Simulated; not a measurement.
**Dielectric function and optical constants of ZnO (zincite)**

What colour and refractive index does ZnO (zincite) have at this level of theory?

Program: an electronic-structure code. Level of theory: DFT, PBE, plane-wave PAW, default files, scalar-relativistic, independent-particle optical response without local fields. Results are calculated unless marked as measured.

**Measured values to reproduce.**

For ZnO, wurtzite (bulk crystal), “Band structure of ZnO from resonant x-ray emission spectroscopy” (2008, arxiv:0805.4641) quotes earlier work: band gap (fundamental direct gap at Gamma, experimental literature value) 3.4 eV [Rounded literature value quoted in passing for comparison with theory; sample, method and …].

Most raw output is cut from this account.

### Step 1. Starting point

Symmetry: P6_3mc, No. 186, hexagonal system. Conventional cell: a = 3.249 Å, b = 3.249 Å, c = 5.206 Å, α = 90.00°, β = 90.00°, γ = 120.00°. Nearest to Zn lie 4 O at 1.97 to 1.98 Å. O has 4 Zn at 1.97 to 1.98 Å nearest. Farther neighbours and most contacts between anions are not listed.

### Step 2. Ground state and bands

First the ground state: is it a metal or has it a gap?

This step: DFT, PBE, plane-wave PAW, default files, scalar-relativistic, ground state.

File input.yaml:

```yaml
crystal:
  lattice:
    - [3.249308, 0.0, 0.0]
    - [-1.624654, 2.8139832727, 0.0]
    - [0.0, 0.0, 5.205709]
  atoms:
    - { symbol: Zn, position: [0.6666666667, 0.3333333333, 0.0] }
    - { symbol: Zn, position: [0.3333333333, 0.6666666667, 0.5] }
    - { symbol: O, position: [0.3333333333, 0.6666666667, 0.87901] }
    - { symbol: O, position: [0.6666666667, 0.3333333333, 0.37901] }
kpoints:
  mp_grid: { grid: [8, 8, 5] }
  band_path:
    path:
      - [[0.0, 0.0, 0.0], [0.5, 0.0, 0.0], [0.33333333, 0.33333333, 0.0], [0.0, 0.0, 0.0], [0.0, 0.0, 0.5], [0.5, 0.0, 0.5], [0.33333333, 0.33333333, 0.5], [0.0, 0.0, 0.5]]
      - [[0.5, 0.0, 0.5], [0.5, 0.0, 0.0]]
      - [[0.33333333, 0.33333333, 0.0], [0.33333333, 0.33333333, 0.5]]
    npoints: 6
scf:
  occupations: { method: fermi_dirac, width: 0.05 }
  n_extra_bands: 8
hamiltonian:
  xc: pbe
  pseudopotentials: { kind: paw }
output:
  forces: true
  stress: true
  populations: true
  write_bands: true
  write_density: true
  write_potential: true
  elf: true
  volumetric_format: npy
```

On the command line:

```console
> dft run input.yaml --threads 4 --pin off --max-ram 8192MiB --backend cpu --events-out ev --progress --plain --runs-dir out
```

It took 5.2 s on 4 threads of Arm Neoverse V1, shared host; peak memory 0.4 GiB.

This step gave:

```
free energy                  : -7773.6661 eV
Fermi energy                 : 7.661 eV
gap by band count            : 0.8044 eV
electrons                    : 36
symmetry operations          : 12
pressure                     : 4.914 GPa
volume                       : 47.60 Å³
gap on the path              : 0.8044 eV
least direct gap on the path : 0.8044 eV
```

There is a gap, 0.80 eV on the path, so no carriers' term is needed. The cell is left with a pressure of 4.9 GPa and forces up to 0.07 eV/Å, as it stands unrelaxed at this level.

The electronic bands at the labelled points (eV, zero at the Fermi level; v1 is the highest filled band, c1 the lowest empty one):

| point | v4 | v3 | v2 | v1 | c1 | c2 | c3 | c4 |
| --- | --- | --- | --- | --- | --- | --- | --- | --- |
| Γ | -1.25 | -0.51 | -0.44 | -0.44 | 0.37 | 4.79 | 7.83 | 12.44 |
| halfway | -2.15 | -1.95 | -0.94 | -0.83 | 2.83 | 6.60 | 7.75 | 9.20 |
| M | -3.26 | -2.71 | -1.72 | -1.26 | 5.35 | 6.44 | 7.20 | 8.06 |
| halfway | -3.61 | -2.82 | -1.96 | -1.63 | 6.03 | 7.02 | 7.24 | 8.09 |
| K | -3.96 | -2.35 | -2.35 | -2.14 | 7.26 | 7.26 | 7.27 | 7.71 |
| halfway | -2.73 | -2.15 | -1.08 | -1.05 | 3.40 | 6.99 | 7.90 | 8.98 |
| Γ | -1.25 | -0.51 | -0.44 | -0.44 | 0.37 | 4.79 | 7.83 | 12.44 |
| halfway | -1.13 | -1.13 | -0.56 | -0.56 | 1.50 | 4.28 | 8.30 | 11.94 |
| A | -0.84 | -0.84 | -0.84 | -0.84 | 3.03 | 3.03 | 9.69 | 9.69 |
| halfway | -1.74 | -1.74 | -1.37 | -1.37 | 4.35 | 4.35 | 9.03 | 9.03 |
| L | -1.94 | -1.94 | -1.79 | -1.79 | 5.30 | 5.30 | 7.99 | 7.99 |
| halfway | -2.56 | -2.56 | -1.70 | -1.70 | 6.07 | 6.07 | 8.03 | 8.03 |
| H | -3.11 | -3.11 | -1.66 | -1.66 | 7.58 | 7.58 | 7.60 | 7.60 |
| halfway | -1.83 | -1.83 | -1.64 | -1.64 | 4.75 | 4.75 | 8.92 | 8.92 |
| A | -0.84 | -0.84 | -0.84 | -0.84 | 3.03 | 3.03 | 9.69 | 9.69 |
| jump to L | -1.94 | -1.94 | -1.79 | -1.79 | 5.30 | 5.30 | 7.99 | 7.99 |
| halfway | -2.67 | -2.47 | -1.56 | -1.46 | 5.07 | 6.08 | 7.57 | 8.14 |
| M | -3.26 | -2.71 | -1.72 | -1.26 | 5.35 | 6.44 | 7.20 | 8.06 |
| jump to K | -3.96 | -2.35 | -2.35 | -2.14 | 7.26 | 7.26 | 7.27 | 7.71 |
| halfway | -3.83 | -2.43 | -2.00 | -2.00 | 7.36 | 7.36 | 7.39 | 7.68 |
| H | -3.11 | -3.11 | -1.66 | -1.66 | 7.58 | 7.58 | 7.60 | 7.60 |

Electrostatic potential energy in the ac plane at fractional y = 0.333, with atoms of Zn and O within 0.2 Å of it. With pseudopotentials it is smooth inside the atoms' cores, unlike the true potential.

Ten even steps from '_' (-36 eV) to '@' (11 eV):
```
@@@@@@@@@@@@%%**--..________::==##
@@@@@@@@@@@@%%##==::......::--++##
@@@@@@@@@@@@@@%%**==--::::--==##%%
@@@@@@@@@@@@@@@@%%**++==++++##%%@@
@@@@@@@@@@@@@@@@@@%%%%####%%@@@@@@
@@@@@@@@@@@@@@@@@@@@@@@@@@@@@@@@@@
@@@@@@@@@@@@@@@@@@@@@@@@@@@@@@@@@@
@@@@@@@@@@@@@@@@@@@@@@@@@@@@@@@@@@
@@@@@@@@@@@@@@@@@@@@@@@@@@@@@@@@@@
@@@@@@@@@@@@@@@@@@@@@@@@@@@@@@@@@@
@@@@%%%%%%@@@@@@@@@@@@@@@@@@@@@@@@
@@%%%%##%%%%@@@@@@@@@@@@@@@@@@@@@@
%%%%######%%@@@@@@@@%%%%%%@@@@@@@@
@@%%######%%@@@@@@##==----++%%@@@@
@@%%%%##%%%%@@@@##--..____..==%%@@
@@@@%%%%%%@@@@@@**::________--##@@
@@@@@@@@@@@@@@@@++..________::##@@
@@@@@@@@@@@@@@@@**::______..--%%@@
@@@@@@@@@@@@@@@@%%++::....--**@@@@
@@@@@@@@@@@@@@@@@@%%**++++##@@@@@@
@@@@@@@@@@@@@@@@@@@@@@@@@@@@@@@@@@
@@@@@@@@@@@@@@@@@@%%%%####%%@@@@@@
@@@@@@@@@@@@@@@@%%**++++++++##%%@@
@@@@@@@@@@@@@@%%**==--::::--==##%%
@@@@@@@@@@@@%%##==::......::--++##
@@@@@@@@@@@@%%**--..________::==##
%%@@@@@@@@@@%%++--..________::==**
```
Atoms in or near the plane, at fractional coordinates: Zn at (0.67, 0.00), O at (0.67, 0.38).

Valence density in the ac plane at fractional y = 0.333, with atoms of Zn and O within 0.2 Å of it. It is the smooth field of the valence electrons, not physical close to the nuclei.

Ten steps, logarithmic in the rise over the least value, from '0' (0 e/Å³) to '9' (40 e/Å³):
```
11111111357987421
11111111235665321
11111111123333211
01111100111221100
00111000000110000
00000000000000000
00000000000000000
00000000000000000
00000000000000000
00000000000000000
00000000000000000
00111000011111000
01111101112222110
11111111223443211
11111111245554321
10000012345665421
10000012345665421
00000011345655421
00000001234544321
00000000123332210
00000000112221100
00000000011111100
00000000112221100
00000000123333210
00000001235665321
00000001357987421
00000011368997521
```
Atoms in or near the plane, at fractional coordinates: Zn at (0.67, 0.00), O at (0.67, 0.38).

### Step 3. Spectrum

The spectrum is a sum over vertical transitions between filled and empty bands at the fixed density, so many empty bands are needed.

This step: DFT, PBE, plane-wave PAW, default files, scalar-relativistic, independent-particle optical response without local fields.

input.yaml, the sections that differ from step 2:

```yaml
kpoints:
  mp_grid: { grid: [8, 8, 5] }
scf:
  occupations: { method: fixed }
output:
  optics:
    e_range: [0, 20]
    de: 0.05
    sigma: 0.1
    nscf_kmesh: { grid: [9, 9, 5] }
    bands: { spectra_wanted_up_to: 20 }
# crystal, hamiltonian: as in step 2
```

Wall time 44 s (4 threads); peak memory 0.8 GiB.

Numbers from this step:

| Item | Value |
| --- | --- |
| electronic dielectric constant ε∞, mean over x, y and z (by symmetry where fewer were run) | 5.203 |
| absorption onset, first axis (α over 10⁴ cm⁻¹, or the direct gap if that lies higher) | 0.8345 eV |
| main peak of Im epsilon, first axis | 10.18 eV |
| photocurrent from vertical transitions in a film 500 nm thick on a perfect mirror (two passes), AM1.5G, no front reflection, all carriers collected | 52.59 mA/cm² |
| least direct gap on the mesh | 0.8044 eV |
| bands summed | 44 |
| spectra valid up to | 31.88 eV |
| program's estimate of the k-sum error in Im epsilon | 0.04 % |
| electrons in the f-sum | 14.77 |

The Im ε has structure finer than the step of the table below, so its rows give means over 1 eV, whole bins alone (the curve runs from 0 to 20 eV). Peaks (eV: height): E ∥ x or y 6.6: 2.92, 10.2: 5.14, 11.9: 4.25, 12.6: 4.53; E ∥ z 6.7: 3.38, 9.0: 3.09, 10.8: 5.17, 12.1: 5.22.

Table of Im ε by photon energy; means over each step:

| photon energy (eV) | E ∥ x or y | E ∥ z |
| --- | --- | --- |
| 1 | 1.00 | 0.896 |
| 2 | 1.57 | 1.72 |
| 3 | 1.41 | 1.58 |
| 4 | 1.37 | 1.50 |
| 5 | 1.52 | 1.58 |
| 6 | 2.13 | 2.07 |
| 7 | 2.67 | 2.96 |
| 8 | 2.21 | 2.37 |
| 9 | 2.56 | 2.86 |
| 10 | 4.35 | 2.61 |
| 11 | 4.26 | 3.76 |
| 12 | 3.53 | 4.35 |
| 13 | 3.60 | 4.34 |
| 14 | 3.25 | 3.37 |
| 15 | 1.75 | 1.51 |
| 16 | 1.20 | 1.23 |
| 17 | 0.991 | 1.09 |
| 18 | 0.982 | 1.01 |
| 19 | 0.691 | 0.687 |

Re ε against photon energy:

| photon energy (eV) | E ∥ x or y | E ∥ z |
| --- | --- | --- |
| 0.0 | 5.19 | 5.22 |
| 0.5 | 5.41 | 5.40 |
| 1.0 | 5.89 | 6.22 |
| 1.5 | 4.85 | 5.10 |
| 2.0 | 4.38 | 4.54 |
| 2.5 | 4.14 | 4.22 |
| 3.0 | 4.02 | 4.05 |
| 3.5 | 3.98 | 3.95 |
| 4.0 | 3.98 | 3.92 |
| 4.5 | 4.03 | 3.94 |
| 5.0 | 4.11 | 4.01 |
| 5.5 | 4.22 | 4.12 |
| 6.0 | 4.35 | 4.30 |
| 6.5 | 4.10 | 4.50 |
| 7.0 | 3.50 | 3.11 |
| 7.5 | 3.09 | 2.93 |
| 8.0 | 3.13 | 3.04 |
| 8.5 | 3.55 | 3.35 |
| 9.0 | 3.90 | 3.01 |
| 9.5 | 4.03 | 2.56 |
| 10.0 | 3.96 | 2.99 |
| 10.5 | 2.17 | 3.84 |
| 11.0 | 1.24 | 1.61 |
| 11.5 | 1.10 | 2.45 |
| 12.0 | 0.786 | 2.37 |
| 12.5 | 1.67 | 1.13 |
| 13.0 | 0.217 | -0.256 |
| 13.5 | 0.170 | -0.362 |
| 14.0 | -0.432 | -1.34 |
| 14.5 | -1.19 | -1.32 |
| 15.0 | -0.871 | -0.930 |
| 15.5 | -0.516 | -0.441 |
| 16.0 | -0.316 | -0.131 |
| 16.5 | -0.148 | -0.116 |
| 17.0 | -0.0924 | -0.200 |
| 17.5 | 0.152 | 0.117 |
| 18.0 | 0.0787 | 0.0401 |
| 18.5 | 0.0425 | -0.127 |
| 19.0 | 0.0192 | -0.0855 |
| 19.5 | 0.209 | 0.139 |
| 20.0 | 0.397 | 0.272 |

The loss function −Im 1/ε at q → 0 has structure finer than the step of the table below, so its rows give means over 1 eV, whole bins alone (the curve runs from 0 to 20 eV). Peaks (eV: height): E ∥ x or y 19.4: 1.72; E ∥ z 19.4: 1.91.

Loss function −Im 1/ε at q → 0 against energy loss; means over each step:

| energy loss (eV) | E ∥ x or y | E ∥ z |
| --- | --- | --- |
| 1 | 0.0317 | 0.0264 |
| 2 | 0.0718 | 0.0723 |
| 3 | 0.0770 | 0.0833 |
| 4 | 0.0770 | 0.0848 |
| 5 | 0.0790 | 0.0849 |
| 6 | 0.0928 | 0.0898 |
| 7 | 0.142 | 0.152 |
| 8 | 0.146 | 0.158 |
| 9 | 0.119 | 0.167 |
| 10 | 0.135 | 0.162 |
| 11 | 0.220 | 0.193 |
| 12 | 0.254 | 0.175 |
| 13 | 0.277 | 0.231 |
| 14 | 0.294 | 0.257 |
| 15 | 0.470 | 0.507 |
| 16 | 0.785 | 0.800 |
| 17 | 1.00 | 0.915 |
| 18 | 1.01 | 0.985 |
| 19 | 1.46 | 1.50 |

Values under 1 per cm are given as 1. The absorption coefficient by photon energy:

| photon energy (eV) | E ∥ x or y (1/cm) | E ∥ z (1/cm) |
| --- | --- | --- |
| 0.0 | 1 | 1 |
| 0.5 | 1 | 1 |
| 1.0 | 28250 | 22308 |
| 1.5 | 56436 | 57621 |
| 2.0 | 75186 | 80926 |
| 2.5 | 90394 | 1.0e5 |
| 3.0 | 1.0e5 | 1.2e5 |
| 3.5 | 1.2e5 | 1.3e5 |
| 4.0 | 1.4e5 | 1.5e5 |
| 4.5 | 1.6e5 | 1.7e5 |
| 5.0 | 1.9e5 | 2.0e5 |
| 5.5 | 2.3e5 | 2.3e5 |
| 6.0 | 3.0e5 | 2.8e5 |
| 6.5 | 4.4e5 | 4.3e5 |
| 7.0 | 4.7e5 | 5.5e5 |
| 7.5 | 5.0e5 | 5.2e5 |
| 8.0 | 4.8e5 | 5.1e5 |
| 8.5 | 4.7e5 | 5.4e5 |
| 9.0 | 5.5e5 | 7.4e5 |
| 9.5 | 7.0e5 | 7.1e5 |
| 10.0 | 1.0e6 | 6.5e5 |
| 10.5 | 1.3e6 | 8.3e5 |
| 11.0 | 1.4e6 | 1.2e6 |
| 11.5 | 1.2e6 | 9.8e5 |
| 12.0 | 1.6e6 | 1.6e6 |
| 12.5 | 1.5e6 | 1.8e6 |
| 13.0 | 1.7e6 | 2.0e6 |
| 13.5 | 1.7e6 | 2.0e6 |
| 14.0 | 2.0e6 | 2.3e6 |
| 14.5 | 2.1e6 | 2.0e6 |
| 15.0 | 1.8e6 | 1.8e6 |
| 15.5 | 1.5e6 | 1.4e6 |
| 16.0 | 1.5e6 | 1.4e6 |
| 16.5 | 1.3e6 | 1.4e6 |
| 17.0 | 1.3e6 | 1.4e6 |
| 17.5 | 1.2e6 | 1.2e6 |
| 18.0 | 1.2e6 | 1.2e6 |
| 18.5 | 1.3e6 | 1.4e6 |
| 19.0 | 1.1e6 | 1.2e6 |
| 19.5 | 8.2e5 | 8.5e5 |
| 20.0 | 7.3e5 | 7.5e5 |

Table of refractive index n and extinction k by photon energy:

| photon energy (eV) | n, E ∥ x or y | k, E ∥ x or y | n, E ∥ z | k, E ∥ z |
| --- | --- | --- | --- | --- |
| 0 | 2.28 | 0 | 2.28 | 0 |
| 1 | 2.44 | 0.279 | 2.50 | 0.220 |
| 2 | 2.13 | 0.371 | 2.17 | 0.399 |
| 3 | 2.03 | 0.344 | 2.05 | 0.385 |
| 4 | 2.02 | 0.337 | 2.02 | 0.371 |
| 5 | 2.06 | 0.366 | 2.04 | 0.385 |
| 6 | 2.14 | 0.495 | 2.12 | 0.468 |
| 7 | 1.98 | 0.658 | 1.93 | 0.779 |
| 8 | 1.86 | 0.587 | 1.85 | 0.629 |
| 9 | 2.06 | 0.601 | 1.91 | 0.808 |
| 10 | 2.24 | 1.04 | 1.84 | 0.638 |
| 11 | 1.69 | 1.28 | 1.66 | 1.06 |
| 12 | 1.58 | 1.31 | 2.01 | 1.29 |
| 13 | 1.36 | 1.27 | 1.44 | 1.52 |
| 14 | 1.21 | 1.38 | 1.18 | 1.65 |
| 15 | 0.728 | 1.18 | 0.629 | 1.15 |
| 16 | 0.703 | 0.900 | 0.778 | 0.858 |
| 17 | 0.666 | 0.732 | 0.680 | 0.813 |
| 18 | 0.721 | 0.664 | 0.697 | 0.667 |
| 19 | 0.574 | 0.557 | 0.543 | 0.617 |
| 20 | 0.725 | 0.359 | 0.639 | 0.368 |

At chosen wavelengths:

| wavelength (nm) | n xy | k xy | R (%) xy | 1/α xy | n z | k z | R (%) z | 1/α z |
| --- | --- | --- | --- | --- | --- | --- | --- | --- |
| 1550 | 2.49 | 0.075 | 18.2 | 1.6 µm | 2.45 | 0.020 | 17.7 | 6.3 µm |
| 800 | 2.22 | 0.373 | 15.5 | 171 nm | 2.27 | 0.383 | 16.3 | 166 nm |
| 633 | 2.13 | 0.372 | 14.3 | 135 nm | 2.18 | 0.399 | 15.0 | 126 nm |
| 450 | 2.05 | 0.350 | 13.0 | 102 nm | 2.07 | 0.390 | 13.5 | 92 nm |
| 365 | 2.02 | 0.337 | 12.6 | 86 nm | 2.03 | 0.378 | 12.9 | 77 nm |
| 308 | 2.02 | 0.337 | 12.6 | 73 nm | 2.02 | 0.371 | 12.7 | 66 nm |
| 193 | 2.14 | 0.614 | 16.4 | 25 nm | 2.21 | 0.593 | 17.0 | 26 nm |

Rows near the edge hang on the gap, which this functional as a rule makes too small, and phonon-assisted absorption is left out.

In reflection the computed colour is grey: x = 0.320, y = 0.335, luminous reflectivity 14 %.

The f-sum over the summed bands holds 14.8 of the cell's 36 electrons outside the frozen cores, 4 of which lie in bands more than 12 eV below the Fermi level, whose transitions come at higher energies. Up to 20 eV the strength has a mean oscillator energy of 8.3 eV, close to the main peak.

### Step 4. Static response with local fields

Perturbation theory gives the static response with local fields and the functional's kernel, and it needs no empty bands.

This step: DFT, PBE, plane-wave PAW, default files, scalar-relativistic, static field response by perturbation theory with local fields.

Changes to input.yaml since step 3:

```diff
@@ -17,8 +17,2 @@
   pseudopotentials: { kind: paw }
-output:
-  optics:
-    e_range: [0, 20]
-    de: 0.05
-    sigma: 0.1
-    nscf_kmesh: { grid: [9, 9, 5] }
-    bands: { spectra_wanted_up_to: 20 }
+dielectric: {}
```

Wall time 44 s (4 threads); peak memory 1.2 GiB.

Numbers from this step:

```
electronic dielectric constant ε∞, mean over x, y and z (by symmetry where fewer were run) : 5.101
```

ε∞ with local fields:

```
5.08 0.00 0.00
0.00 5.08 0.00
0.00 0.00 5.13
```

Diagonal elements. Born, by row:

| atom | Z*xx (e) | Z*yy (e) | Z*zz (e) |
| --- | --- | --- | --- |
| Zn1 | 2.117 | 2.117 | 2.167 |
| Zn2 | 2.117 | 2.117 | 2.167 |
| O3 | -2.117 | -2.117 | -2.167 |
| O4 | -2.117 | -2.117 | -2.167 |

Mean Born charges are Zn +2.13 and O -2.13, against formal valences of +2 and -2. They lie near the ionic values.

### Step 5. What came out

```yaml
gap_on_the_path: 0.804 eV
least_direct_gap_on_the_path: 0.804 eV
electronic_dielectric_constant_eps_infinity_mean_over_x_y_and_z_by_symmetry_where_fewer_were_run_independent_particles: 5.20
absorption_onset_first_axis_alpha_over_1e4_cm_minus1_or_the_direct_gap_if_that_lies_higher: 0.834 eV
main_peak_of_im_epsilon_first_axis: 10.2 eV
photocurrent_from_vertical_transitions_in_a_film_500_nm_thick_on_a_perfect_mirror_two_passes_am1p5g_no_front_reflection_all_carriers_collected: 52.6 mA/cm²
electronic_dielectric_constant_eps_infinity_mean_over_x_y_and_z_by_symmetry_where_fewer_were_run_static_response_with_local_fields: 5.10
```

At this level (PBE, independent particles) ZnO has a mean ε∞ = 5.20 (5.10 with local fields) and n = 2.49 at 1550 nm (E ∥ x); absorption sets in near 0.8 eV, and Im ε peaks at 10.2 eV (E ∥ x). The gap on the path is direct, 0.80 eV. The absorption coefficient passes 10⁴ cm⁻¹ at 0.83 eV, in the infrared, so it absorbs across the visible. Distinct maxima of Im ε, read by a parabola through the highest points, lie at 10.18 eV (5.2), 10.74 eV (4.9), 11.94 eV (4.3) and 12.60 eV (4.5) for E ∥ x or y. The static values by axis are 5.19 (xy), 5.22 (z). The f-sum over the summed bands holds 14.8 of the cell's 36 electrons outside the frozen cores, 4 of which lie in bands more than 12 eV below the Fermi level, whose transitions come at higher energies. Up to 20 eV the strength has a mean oscillator energy of 8.3 eV, close to the main peak. In reflection the computed colour is grey: x = 0.320, y = 0.335, luminous reflectivity 14 %. With local fields and the functional's kernel the static response is 5.10 against 5.20 for independent particles (-2 %). In the base spectrum excitons and phonon-assisted transitions are missing, and so are local fields; PBE gaps are as a rule too small, which pulls the onset down and ε∞ up. In the base run ε includes the program's bounded estimate of what the bands above those summed add.

Comparison with the measured values:

| quantity | measured | PBE |
| --- | --- | --- |
| band gap (direct gap) (eV) | 3.4 | 0.80 (-2.60 eV) |

Measured values from arxiv:0805.4641 (2008).

**Verdict.** The band gap is off by -2.60 eV: a clear miss. Local and semilocal functionals usually give gaps below the measured ones. Zero-point and thermal motion shift the measured gap. No cell relaxation is part of this session.

[Logs are printed without paths, hosts, clocks, repeated set-up lines and the standing remarks that a program may print on its own settings, such as how far it seeks lower states.]

[Hosts, paths, dates, database ids (printed as entryN), source tags and the programs' standing remarks are cut or masked in the printed files.]
